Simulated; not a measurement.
Consider Li2MnN2, space group P-3m1.

```
Li Mn N
1.0
     3.02631    0.00000    0.00000
    -1.51316    2.62086    0.00000
     0.00000    0.00000    5.42322
Li Mn N
2 1 2
Cartesian
  1.5132 0.8736 1.9184
  0.0000 1.7472 3.5048
  0.0000 0.0000 0.0000
  1.5132 0.8736 4.3423
  0.0000 1.7472 1.0809
```

Method: PBEsol with U = 3.2 eV on Mn d; plane-wave spin-polarised DFT, collinear, default PAW files, self-consistent single point. Settings: cutoff 420 eV, 12×12×6 k-mesh, Fermi-Dirac occupations, smearing width 0.02 eV, initial order ferro +, supercell matrix ([1, 0, 0], [0, 1, 0], [0, 0, 1]), start orbitals atoms, PAW set soft 2, starting moments 0 0 4.5 0 0 μB. The run is spin-polarised. Functional: PBEsol with U = 3.2 eV on Mn d. The cell is a computed entry of a database, at its computed volume; whether it is the phase that this substance takes at low temperature was not checked, so the results belong to this structure alone.

Predict the site moment.

The site moments add up to 2.65 μB, near the cell's 3.00 μB; the rest lies between the atoms. Symmetry leaves 3 kinds of site among the 5 atoms, and equivalent atoms carry values of equal size. Of the site moment by atom, the largest in size is 2.90 μB, on Mn3.

Site moment by atom:

```tsv
atom	site moment (μB)
Li1	-0.01
Li2	-0.01
Mn3	2.90
N4	-0.11
N5	-0.11
```

Measured cost: 6.2 s on 4 threads of Arm Neoverse V1, shared host (SCF, PBEsol+U, spin-polarised, Li2MnN2, 5 atoms, k-mesh 12×12×6, cutoff 420 eV).

[Logs and program files are shortened in this print: banners, set-up blocks, solver, clock and traceback lines can be left out without a mark of their own.]

[Logs are printed without paths, hosts, clocks, repeated set-up lines and the standing remarks that a program may print on its own settings, such as how far it seeks lower states.]

[Hosts, paths, dates, database ids (printed as entryN), source tags and the programs' standing remarks are cut or masked in the printed files.]

[Where a cell is said to come from a database of computed structures, the database is the Materials Project.]
